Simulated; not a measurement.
# Simulated XPS, UPS and emission spectra of CmPd3, part 2 of 5

What would valence photoemission of CmPd3 look like, and what sets its shape?

DFT, PBEsol, plane-wave PAW, default files, scalar-relativistic (the session's first sound run).

So far: Starting point; Self-consistent run, DOS and bands.

In doubt: an open 5f shell, unless half filled, can sit in one of many states, so energies may not be the lowest and differences between runs may mislead.

**2. Self-consistent run, DOS and bands (continued)**

ELF of down spins in the ac plane at fractional y = 0.000, with atoms of Cm and Pd within 0.2 Å of it. It is the smooth field of the valence electrons, not physical close to the nuclei.

Ten even steps from '_' (0.10) to '@' (0.77), each cell a mean:
```
--**@@##..__....____--%%@@++
%%@@@@++____......__..##@@@@
@@%%++..__..::::::..__::##%%
==--..__..::------::..__..--
______..--++******==::..____
____..::==**++++****--::..__
......::==**--::++**--::....
__....::==**==--++**--::....
____....--++******++::..____
....__..::--======--..____..
%%##==......::::::..__..++##
@@@@%%==__........__..++@@@@
==##@@##..__....____--%%@@**
..==@@%%..____..____==@@%%--
```
Columns run along a (4.1 Å), rows up along c (4.1 Å). Atoms in or near the plane, at fractional coordinates: Cm at (0.00, 0.00), Pd at (0.50, 0.50).

Electrostatic potential energy in the ac plane at fractional y = 0.000, with atoms of Cm and Pd within 0.2 Å of it. With pseudopotentials it is smooth inside the atoms' cores, unlike the true potential.

Values in eV, 14 rows by 14 columns, each cell a mean:
```
-53 -47 -25  -7  13  18  21  21  20  17   7 -13 -34 -50
-39 -31 -16   1  15  19  21  21  20  18  11  -4 -23 -34
-15 -11   2  12  17  18  18  18  18  18  16  10  -4 -13
  5   8  13  16  16  14   8   6  10  15  17  16  11   7
 17  18  18  18  11  -3 -19 -22 -14   1  15  18  18  17
 20  20  20  17   2 -18 -39 -45 -32 -14  10  18  20  20
 21  21  20  16  -4 -27 -53 -54 -45 -22   6  18  21  21
 21  21  20  17  -2 -24 -47 -53 -39 -19   8  18  21  21
 18  18  19  17   9  -8 -24 -27 -18  -3  14  18  19  18
 12  14  16  17  15   9  -2  -4   2  11  16  17  15  13
-10  -6   6  13  17  17  17  16  17  18  16  12   1  -7
-28 -23 -10   6  16  19  20  20  20  18  13   2 -16 -25
-53 -44 -23  -6  14  18  21  21  20  18   8 -11 -31 -47
-54 -53 -28 -10  12  18  21  21  20  17   5 -15 -39 -53
```
Columns run along a (4.1 Å; values clipped at the 3rd and 97th percentile), rows up along c (4.1 Å). Atoms in or near the plane, at fractional coordinates: Cm at (0.00, 0.00), Pd at (0.50, 0.50).

The spectra weight each projected shell by its atomic cross section (Dirac–Hartree–Slater) and angular factor, for linear light with the analyser at 0° from the polarisation. Broadening, on top of any smearing of the DOS itself: a Gaussian of 0.35 eV and a Lorentzian of 0.05 eV plus 0.05 times the binding energy (full widths), Fermi edge at 20 K. Curves are cut 10 eV under the photon energy, above any shell that the free atom's threshold puts out of reach, or at the lower edge of the window: 11.2 eV at 21.2 eV, 22.4 eV at 60 eV, 22.4 eV at 1486.7 eV, 22.4 eV at 2150 eV and 22.4 eV at 9251.7 eV. A star in tables and legends marks shells that hold the states left over by the projection (1.5 % of the filled ones), a stand-in for orbitals that the files don't project on. Dipole terms alone, which is rough above 3 keV; no background, satellites or final-state effects.

Share of each shell in the spectrum's area (%), by photon energy:

```
shell  21.2 eV  60 eV  1486.7 eV  2150 eV  9251.7 eV
Cm 6p      0.0    8.9        8.2     13.2       64.4
Cm 6d     13.8    1.3        1.6      2.4        4.9
Cm 5f      6.4   22.9       38.8     39.8       15.9
Pd 4d     79.4   66.9       51.1     44.2       13.0
```

At this lattice the functional leaves a pressure of -5.7 GPa, which narrows the bands against the functional's own equilibrium. At the Fermi level the DOS is 1.31 states/eV a cell, and on the broadened curves Pd 4d holds 39 % of the total there.

**3. With spin–orbit coupling**

This step: DFT, PBEsol, plane-wave PAW, default files, with spin-orbit coupling.

Spin–orbit coupling splits and shifts levels of heavy atoms, so the bands are solved again with spinors.

Contents of input.yaml:

```yaml
crystal:
  lattice:
    - [4.147, 0.0, 0.0]
    - [0.0, 4.147, 0.0]
    - [0.0, 0.0, 4.147]
  atoms:
    - { symbol: Cm, position: [0.0, 0.0, 0.0], spin: 7.0, spin_axis: [0, 0, 1] }
    - { symbol: Pd, position: [0.5, 0.5, 0.0] }
    - { symbol: Pd, position: [0.5, 0.0, 0.5] }
    - { symbol: Pd, position: [0.0, 0.5, 0.5] }
magnetization:
  noncollinear: true
  spin_orbit: true
kpoints:
  mp_grid: { grid: [8, 8, 8] }
  band_path:
    path:
      - [[0.0, 0.0, 0.0], [0.0, 0.5, 0.0], [0.5, 0.5, 0.0], [0.0, 0.0, 0.0], [0.5, 0.5, 0.5], [0.0, 0.5, 0.0]]
      - [[0.5, 0.5, 0.5], [0.5, 0.5, 0.0]]
    npoints: 15
scf:
  occupations: { method: fermi_dirac, width: 0.05 }
  n_extra_bands: 24
hamiltonian:
  xc: pbesol
  pseudopotentials: { kind: paw_fr }
output:
  forces: true
  stress: true
  dos:
    projected: true
    de: 0.05
    e_range: [-30, 12]
    nscf_kmesh: { grid: [14, 14, 14] }
    method: { smearing: { sigma: 0.08, scheme: gaussian } }
  fatbands: true
```

Launch:

```console
dft run input.yaml --threads 4 --pin off --max-ram 8192MiB --backend cpu --events-out ev --progress --plain --runs-dir out
```

Numbers of over 12 decimals in the logs are rounded to 6 here.

The program printed:

```text
Warning: output.stress: scf.convergence.dr2_threshold = 1e-7 eV (the SCF's general default) is looser than the 4e-10 eV advised for a printed stress (1e-10 eV for each atom of the cell: 4). What an SCF threshold leaves in a stress goes as its square root, and in the free energy as the threshold itself, and one threshold admits the most on a small cell: [figures from the program's tests cut] Set scf.convergence.dr2_threshold to 4e-10 eV or tighter. The threshold is an SCF's pass mark: one that does not reach it within its budget of iterations ends unconverged, or closes short of it on a stop that the run arms, and scf.convergence.dr2_threshold's page says what that costs each kind of run
[...]
Crystal: 4 atoms, lattice volume = 71.318 Å³
Basis set: ecut = 420 eV, 1365 PW (Γ), exchange–correlation on 60×60×60 points (8 copies of the dense FFT grid, shifted against one another)
Bands: 96, of which v1, the nominal top of the filled ones, is band 72 counted from 1 (71 counted from 0)
Symmetry: 8 space group operations + 8 with time reversal
[...]
k-points: 75 of 512 (time reversal used)
Projection manifold: j_resolved (fully-relativistic pseudo-atomic orbitals)
[...]
Starting moments: Σ|m| = 7 μB on 1 of 4 sites
[...]
SCF iter   1: F=—  HF=-36876.078514 eV  |F-HF|=—  |Δ(HF+E_count)|=         —  Δρ=7.51e-1  dr2=7.27e2  dr2_m=1.87e1  ethr=3.10e-3  |M|=9.36e-1 ∫|m|=1.16e0 μB  |m|>n=0.0e0 m-floor=0.0e0 τ_xc=0.0e0 mc-row=0.0e0  β_m=0.30  ⟨swp⟩=5.1  Hψ=30670  notcnv=0  defer=368
[...]
spin=Noncollinear: Kerker preconditioning applied to the charge; magnetization (m_x, m_y, m_z) channels mix plain (no charge-response kernel on spin).
SCF iter   2: F=—  HF=-36850.104996 eV  |F-HF|=—  |Δ(HF+E_count)|=    2.60e1  Δρ=6.13e-1  dr2=3.31e2  dr2_m=5.37e0  ethr=3.10e-3  |M|=1.66e0 ∫|m|=1.69e0 μB  |m|>n=0.0e0 m-floor=0.0e0 τ_xc=8.0e-4 mc-row=0.0e0  β_m=0.30  ⟨swp⟩=6.1  Hψ=20336  notcnv=0  defer=843
[...]
SCF iter   6: F=—  HF=-36830.913474 eV  |F-HF|=—  |Δ(HF+E_count)|=   8.35e-1  Δρ=2.35e-2  dr2=1.34e-1  dr2_m=9.08e-2  ethr=3.05e-4  |M|=6.24e0 ∫|m|=6.26e0 μB  |m|>n=3.7e-5 m-floor=3.7e-5 τ_xc=1.2e-2 mc-row=3.7e-5  β_m=0.30  ⟨swp⟩=3.0  Hψ=11967  notcnv=0  defer=702
[...]
spin-set hold released at iteration 6 (site moments contracting): the magnetisation degrees of freedom join the quasi-Newton model from the next iteration; the mixer history was flushed
SCF iter   7: F=—  HF=-36831.868947 eV  |F-HF|=—  |Δ(HF+E_count)|=   9.55e-1  Δρ=2.73e-2  dr2=2.75e-2  dr2_m=1.22e-1  ethr=1.86e-4  |M|=6.38e0 ∫|m|=6.39e0 μB  |m|>n=0.0e0 m-floor=0.0e0 τ_xc=1.0e-2 mc-row=0.0e0  β_m=0.65  ⟨swp⟩=2.0  Hψ=13407  notcnv=0  defer=956
[...]
SCF iter  15: F=-36832.804290 eV  HF=-36832.804290 eV  |F-HF|=2.12e-9  |Δ(HF+E_count)|=   2.19e-7  Δρ=4.32e-6  dr2=1.55e-8  dr2_m=1.54e-9  ethr=1.39e-10  |M|=6.63e0 ∫|m|=6.65e0 μB  |m|>n=0.0e0 m-floor=0.0e0 τ_xc=4.6e-3 mc-row=0.0e0  ⟨swp⟩=9.2  Hψ=36672  notcnv=0
SCF 1 converged in 15 iterations: F = -36832.804290 eV  dr2 = 1.55e-8
[...]
NSCF: frozen V_eff on 92 k-points
[...]
SCF converged after 15 iterations
Magnetization: |M| = 6.6272 μB,  M = (+0.0000, +0.0000, +6.6272) μB
Absolute magnetization: 6.6494 μB (∫|m|, with the PAW one-centre terms)
  site 0: m = (+0.0000, +0.0000, +6.2884) μB, |m| = 6.2884 μB  (R = 1.21 Å)
  site 1: m = (-0.0000, +0.0000, +0.0363) μB, |m| = 0.0363 μB  (R = 1.21 Å)
  site 2: m = (-0.0000, +0.0000, +0.0355) μB, |m| = 0.0355 μB  (R = 1.21 Å)
  site 3: m = (-0.0000, +0.0000, +0.0355) μB, |m| = 0.0355 μB  (R = 1.21 Å)
Free energy (F): -36832.804290 eV
[...]
Internal energy: -36832.790973 eV  (E = F + TS)
E sigma→0 (E₀):  -36832.797632 eV
Entropy (-TS):   -0.013317 eV (-3.329 meV/atom)
Fermi energy:    18.340520 eV
[...]
--- Stress (GPa, compression-positive) ---
       -6.514043       0.000000       0.000000
        0.000000      -6.514043       0.000000
        0.000000       0.000000      -6.455403
  P = ⅓ Tr σ = -6.4945 GPa (-64.945 kbar)
--- Band table (eV; the first three rows and the last of 75) ---
  k-point 0: bands = [... 68 lower, 18.3522, 18.3615, 18.3674, 19.7686, 20.0076, 20.0235, 20.1121, 20.3629, ... 20 higher]
  k-point 1: bands = [... 68 lower, 18.1173, 18.3052, 18.3339, 19.8481, 19.9140, 20.0424, 20.0445, 20.3959, ... 20 higher]
  k-point 2: bands = [... 68 lower, 17.7999, 18.2953, 18.3228, 19.0532, 19.3448, 19.9614, 20.1384, 20.2608, ... 20 higher]
  k-point 74: bands = [... 68 lower, 18.0610, 18.6287, 19.4752, 19.6402, 19.6844, 19.8851, 20.3513, 20.4571, ... 20 higher]
```

Run time: 5 min. Hardware: 4 threads of Arm Neoverse V2, shared host; peak memory 2.1 GiB.

Numbers from this step:

| Item | Value |
| --- | --- |
| free energy | -36832.8043 eV |
| energy at zero smearing | -36832.7976 eV |
| smearing term TS | 0.01332 eV |
| Fermi energy | 18.34 eV |
| magnetization | 6.627 μB |
| absolute magnetization | 6.649 μB |
| symmetry operations | 8 |
| pressure | -6.494 GPa |
| share of occupied states in no projected shell | 0.0156 of the occupied states in the window |
| DOS at the Fermi level | 1.717 states/eV/cell |

Electronic bands along the path, in eV, zero at the Fermi level; # counts the bands kept:

```
          point    #36    #37    #38    #39    #40    #41   #42   #43
              Γ  -0.02  -0.02  -0.01   0.00   1.40   1.64  1.66  1.74
0.53 of the way  -0.74  -0.54  -0.07  -0.05   0.52   0.83  1.67  1.78
              X  -0.81  -0.62  -0.58  -0.30  -0.07  -0.04  1.84  1.93
0.47 of the way  -0.73  -0.63  -0.62  -0.59  -0.57  -0.48  1.72  1.99
              M  -1.09  -1.04  -0.87  -0.70  -0.66  -0.34  1.56  1.86
0.47 of the way  -0.86  -0.55  -0.50  -0.48   0.27   0.35  1.73  1.88
              Γ  -0.02  -0.02  -0.01   0.00   1.40   1.64  1.66  1.74
0.47 of the way  -0.63  -0.50  -0.29  -0.27   0.59   0.64  1.73  1.88
              R  -0.31  -0.31   0.26   1.11   1.27   1.32  1.52  1.98
0.47 of the way  -0.69  -0.64  -0.48  -0.46  -0.13  -0.03  1.68  1.94
              X  -0.81  -0.62  -0.58  -0.30  -0.07  -0.04  1.84  1.93
      jump to R  -0.31  -0.31   0.26   1.11   1.27   1.32  1.52  1.98
0.47 of the way  -0.80  -0.67  -0.63  -0.34   0.51   0.79  1.53  1.98
              M  -1.09  -1.04  -0.87  -0.70  -0.66  -0.34  1.56  1.86
```

Of the projections kept (Cm s, Cm d, Cm f, Pd d, not projected), the largest for each band there; the rest of the weight can lie on other orbitals:

```
point        #36        #37                 #38                 #39                 #40                 #41        #42        #43
    Γ  Pd d 1.00  Pd d 1.00           Pd d 1.00           Pd d 1.00           Cm f 0.94           Cm f 0.98  Cm f 0.89  Cm f 0.84
    X  Pd d 0.55  Cm f 0.48           Cm f 0.48           Cm f 0.53           Pd d 0.99           Pd d 0.99  Cm f 0.91  Cm f 0.95
    M  Cm d 0.65  Pd d 0.55           Cm f 0.60           Cm f 0.85           Cm d 0.62           Cm f 0.56  Cm f 0.87  Cm f 0.43
    Γ  Pd d 1.00  Pd d 1.00           Pd d 1.00           Pd d 1.00           Cm f 0.94           Cm f 0.98  Cm f 0.89  Cm f 0.84
    R  Pd d 1.00  Pd d 1.00  not projected 0.67  not projected 0.77  not projected 0.69  not projected 0.76  Cm f 0.81  Cm f 0.93
    X  Pd d 0.55  Cm f 0.48           Cm f 0.48           Cm f 0.53           Pd d 0.99           Pd d 0.99  Cm f 0.91  Cm f 0.95
```

The two runs compared:

```
                               quantity  this run  base run  difference
DOS at the Fermi level (states/eV/cell)    1.7171    1.3147       0.402
```

Of the bands kept, 4 cross the Fermi level on this path (spinor bands, one electron each).

**4. With a Hubbard U**

This step: DFT, PBEsol+U, plane-wave PAW, default files, scalar-relativistic.

Semilocal functionals spread d and f electrons too much; a Hubbard U localises them.

Contents of input.yaml:

```yaml
crystal:
  lattice:
    - [4.147, 0.0, 0.0]
    - [0.0, 4.147, 0.0]
    - [0.0, 0.0, 4.147]
  atoms:
    - { symbol: Cm, position: [0.0, 0.0, 0.0], spin: 7.0 }
    - { symbol: Pd, position: [0.5, 0.5, 0.0] }
    - { symbol: Pd, position: [0.5, 0.0, 0.5] }
    - { symbol: Pd, position: [0.0, 0.5, 0.5] }
magnetization:
  spin_polarized: true
kpoints:
  mp_grid: { grid: [8, 8, 8] }
  band_path:
    path:
      - [[0.0, 0.0, 0.0], [0.0, 0.5, 0.0], [0.5, 0.5, 0.0], [0.0, 0.0, 0.0], [0.5, 0.5, 0.5], [0.0, 0.5, 0.0]]
      - [[0.5, 0.5, 0.5], [0.5, 0.5, 0.0]]
    npoints: 15
scf:
  occupations: { method: fermi_dirac, width: 0.05 }
  n_extra_bands: 12
hamiltonian:
  xc: pbesol
  pseudopotentials: { kind: paw }
  hubbard: [{ species: Cm, l: f, u_eff: 6 }]
output:
  forces: true
  stress: true
  dos:
    projected: true
    de: 0.05
    e_range: [-30, 12]
    nscf_kmesh: { grid: [14, 14, 14] }
  fatbands: true
```

The program printed:

```text
[...]
Pd: projections on atomic orbitals take those of the free atom [Ar 3d10] 4s2 4p6 4d10, of charge +0.00 (hamiltonian.pseudopotentials.projection_atoms); the dataset's partial waves leave at most 1.0e-5 of an orbital's norm unspanned inside its sphere
[...]
Crystal: 4 atoms, lattice volume = 71.318 Å³
Basis set: ecut = 420 eV, 1365 PW (Γ), exchange–correlation on 60×60×60 points (8 copies of the dense FFT grid, shifted against one another)
Bands: 48, of which v1, the nominal top of the filled ones, is band 36 counted from 1 (35 counted from 0)
Symmetry: 48 space group operations
[...]
k-points: 35 of 512
[...]
Starting moments: Σ|m| = 7 μB on 1 of 4 sites
[...]
SCF iter   1: F=—  HF=-36734.341063 eV  |F-HF|=—  |Δ(HF+E_count)|=         —  Δρ=1.69e-1 (↑1.69e-1 ↓1.64e-1)  dr2=1.28e2  dr2_m=4.10e-2  M=7.137 μB ∫|m|=7.366 μB  β_m=0.30  ethr=3.10e-3  ⟨swp⟩=5.9  Hψ=10980  notcnv=0
[...]
SCF iter  11: F=-36716.321763 eV  HF=-36716.321763 eV  |F-HF|=4.05e-9  |Δ(HF+E_count)|=   6.82e-9  Δρ=1.32e-6 (↑1.32e-6 ↓1.21e-6)  dr2=6.73e-9  dr2_m=1.78e-10  M=7.029 μB ∫|m|=7.192 μB  ethr=8.36e-11  ⟨swp⟩=8.0  Hψ=12290  notcnv=0
SCF 1 converged in 11 iterations: F = -36716.321763 eV  dr2 = 6.73e-9
[...]
SCF converged after 11 iterations
Magnetization: 7.0294 μB (39.5147 up, 32.4853 down)
Absolute magnetization: 7.1921 μB (∫|ρ↑−ρ↓|, with the PAW one-centre terms)
[...]
Per-site moments (μB) at R_I (Å): [(6.819708, 1.209603), (-0.018586, 1.209603), (-0.018586, 1.209603), (-0.018586, 1.209603)]
Free energy (F): -36716.321763 eV
[...]
Internal energy: -36716.307808 eV  (E = F + TS)
E sigma→0 (E₀):  -36716.314785 eV
Entropy (-TS):   -0.013955 eV (-3.489 meV/atom)
Fermi energy:    18.352363 eV
[...]
--- Stress (GPa, compression-positive) ---
       -3.475792       0.000000       0.000000
        0.000000      -3.475792       0.000000
        0.000000       0.000000      -3.475792
  P = ⅓ Tr σ = -3.4758 GPa (-34.758 kbar)
--- Band table (eV; the first three rows and the last of 70) ---
  k-point 0 ↑: bands = [... 32 lower, 16.2253, 17.4792, 17.4792, 17.9480, 18.3877, 18.3877, 18.3877, 22.0262, ... 8 higher]
  k-point 1 ↑: bands = [... 32 lower, 16.3107, 17.4001, 17.5080, 17.8623, 18.1323, 18.1323, 18.3880, 20.9151, ... 8 higher]
  k-point 2 ↑: bands = [... 32 lower, 16.5318, 17.1940, 17.5252, 17.5252, 17.5652, 17.6325, 18.3887, 19.3702, ... 8 higher]
  k-point 34 ↓: bands = [... 32 lower, 21.2695, 21.2695, 21.2695, 21.2843, 21.2843, 21.2843, 22.9436, 22.9436, ... 8 higher]
Occupation matrices written to <dir>
```

Run time: 20 s. Hardware: 4 threads; peak memory 0.84 GiB.

This step gave:

```
free energy                                    : -36716.3218 eV
energy at zero smearing                        : -36716.3148 eV
smearing term TS                               : 0.01395 eV
Fermi energy                                   : 18.35 eV
magnetization                                  : 7.029 μB
absolute magnetization                         : 7.192 μB
site moments                                   : 6.820, -0.01859, -0.01859, -0.01859 μB
symmetry operations                            : 48
pressure                                       : -3.476 GPa
share of occupied states in no projected shell : 0.015 of the occupied states in the window
DOS at the Fermi level                         : 1.623 states/eV/cell
```

The electronic bands at the labelled points (eV, zero at the Fermi level; # counts the bands kept):

```
          point  up #21  up #22  up #23  up #24  down #14  down #15  down #16  down #17
              Γ    0.01    0.01    0.01    3.65     -0.01     -0.01     -0.01      3.59
0.53 of the way   -0.83   -0.76    0.01    0.79     -1.00     -0.78     -0.01      0.82
              X   -1.28   -1.22   -0.68    0.01     -1.32     -1.23     -0.80     -0.01
0.47 of the way   -1.28   -1.02   -0.71   -0.57     -1.41     -1.11     -0.74     -0.57
              M   -1.47   -1.18   -1.14   -1.14     -1.61     -1.61     -1.19     -0.67
0.47 of the way   -1.07   -0.99   -0.47    0.27     -1.20     -1.01     -0.51      0.42
              Γ    0.01    0.01    0.01    3.65     -0.01     -0.01     -0.01      3.59
0.47 of the way   -1.07   -1.07   -0.21    0.49     -1.25     -1.25     -0.23      0.83
              R   -0.30   -0.30    1.12    2.61     -0.32     -0.32      0.79      2.89
0.47 of the way   -1.43   -1.13   -0.39   -0.21     -1.36     -1.15     -0.41      0.03
              X   -1.28   -1.22   -0.68    0.01     -1.32     -1.23     -0.80     -0.01
      jump to R   -0.30   -0.30    1.12    2.61     -0.32     -0.32      0.79      2.89
0.47 of the way   -0.96   -0.67   -0.60    0.59     -0.93     -0.81     -0.62      1.06
              M   -1.47   -1.18   -1.14   -1.14     -1.61     -1.61     -1.19     -0.67
```

Of the projections kept (Cm s, Cm d, Cm f, Pd d, not projected), the largest for each band there; the rest of the weight can lie on other orbitals:

```
point     up #21              up #22              up #23     up #24   down #14            down #15            down #16            down #17
    Γ  Pd d 1.00           Pd d 1.00           Pd d 1.00  Cm d 0.66  Pd d 1.00           Pd d 1.00           Pd d 1.00  not projected 0.58
    X  Pd d 0.97  not projected 0.63           Pd d 0.98  Pd d 1.00  Pd d 0.79  not projected 0.70           Pd d 0.99           Pd d 1.00
    M  Pd d 0.96           Pd d 1.00           Cm d 0.66  Pd d 0.94  Pd d 0.97           Pd d 0.97           Pd d 1.00           Cm d 0.63
    Γ  Pd d 1.00           Pd d 1.00           Pd d 1.00  Cm d 0.66  Pd d 1.00           Pd d 1.00           Pd d 1.00  not projected 0.58
    R  Pd d 1.00           Pd d 1.00  not projected 0.99  Cm d 0.55  Pd d 1.00           Pd d 1.00  not projected 0.92           Cm d 0.56
    X  Pd d 0.97  not projected 0.63           Pd d 0.98  Pd d 1.00  Pd d 0.79  not projected 0.70           Pd d 0.99           Pd d 1.00
```

The DOS has structure finer than the step of the table below, so its rows give means over 2 eV, whole bins alone (the curve runs from -22.7 to 8.22 eV). Peaks (eV: height): total -21.1: 14.6, -5.4: 27.3, -1.9: 18.1, 4.7: 23.2; Pd 4d -3.7: 8.16, -2.7: 7.86, -1.9: 16.6; Cm 5f -5.4: 25.0, 4.7: 21.6; Cm 6d -3.7: 1.44, -1.9: 0.914, 2.5: 2.51, 2.7: 2.78; Cm 7s -4.1: 0.555, -0.5: 0.311, 6.6: 0.232, 7.5: 0.200.

* holds the states left over by the projection beside any projected weight of its own, shared among the starred shells. The DOS by E, zero at the Fermi level; means over each step; 7 of 9 lines; values in states/eV/cell:

```
E (eV)  total    Pd 4d   Cm 5f    Cm 6d    Cm 7s   Pd 5p*   Cm 7p*
   -20  0.417  0.00706       0  0.00123   3.8e-4   1.7e-4        0
   -18   1.50   0.0322  5.5e-5  0.00838  0.00401   6.5e-4        0
   -16      0        0       0        0        0        0        0
   -14      0        0       0        0        0        0        0
   -12      0        0       0        0        0        0        0
   -10      0        0       0        0        0        0        0
    -8      0        0       0        0        0        0        0
    -6   3.64    0.181    3.29   0.0186    0.129  0.00990  0.00454
    -4   4.87     3.66   0.114    0.617    0.323   0.0812   0.0425
    -2   9.21     8.26   0.122    0.528   0.0627    0.134   0.0907
     0   2.62     1.95  0.0165    0.325    0.171    0.112   0.0388
     2   2.18    0.400  0.0212     1.03   0.0496    0.500    0.168
     4   5.05    0.298    3.14     1.20   0.0319    0.285   0.0949
     6   1.63   0.0935   0.230    0.670   0.0933    0.406    0.135
```

The two runs compared:

```
                               quantity  this run  base run  difference
DOS at the Fermi level (states/eV/cell)    1.6229    1.3147       0.308
```

(Part 2 of 5 ends here.)

[Logs are printed without paths, hosts, clocks, repeated set-up lines and the standing remarks that a program may print on its own settings, such as how far it seeks lower states.]

[Hosts, paths, dates, database ids (printed as entryN), source tags and the programs' standing remarks are cut or masked in the printed files.]

[Maps of the electrostatic potential energy from the program leave out the sawtooth potential of an applied field or a dipole correction, so their vacuum need not be flat; work functions include it.]

[Peak lists hold at most the 14 tallest peaks of each spectrum; further lines can be left out.]
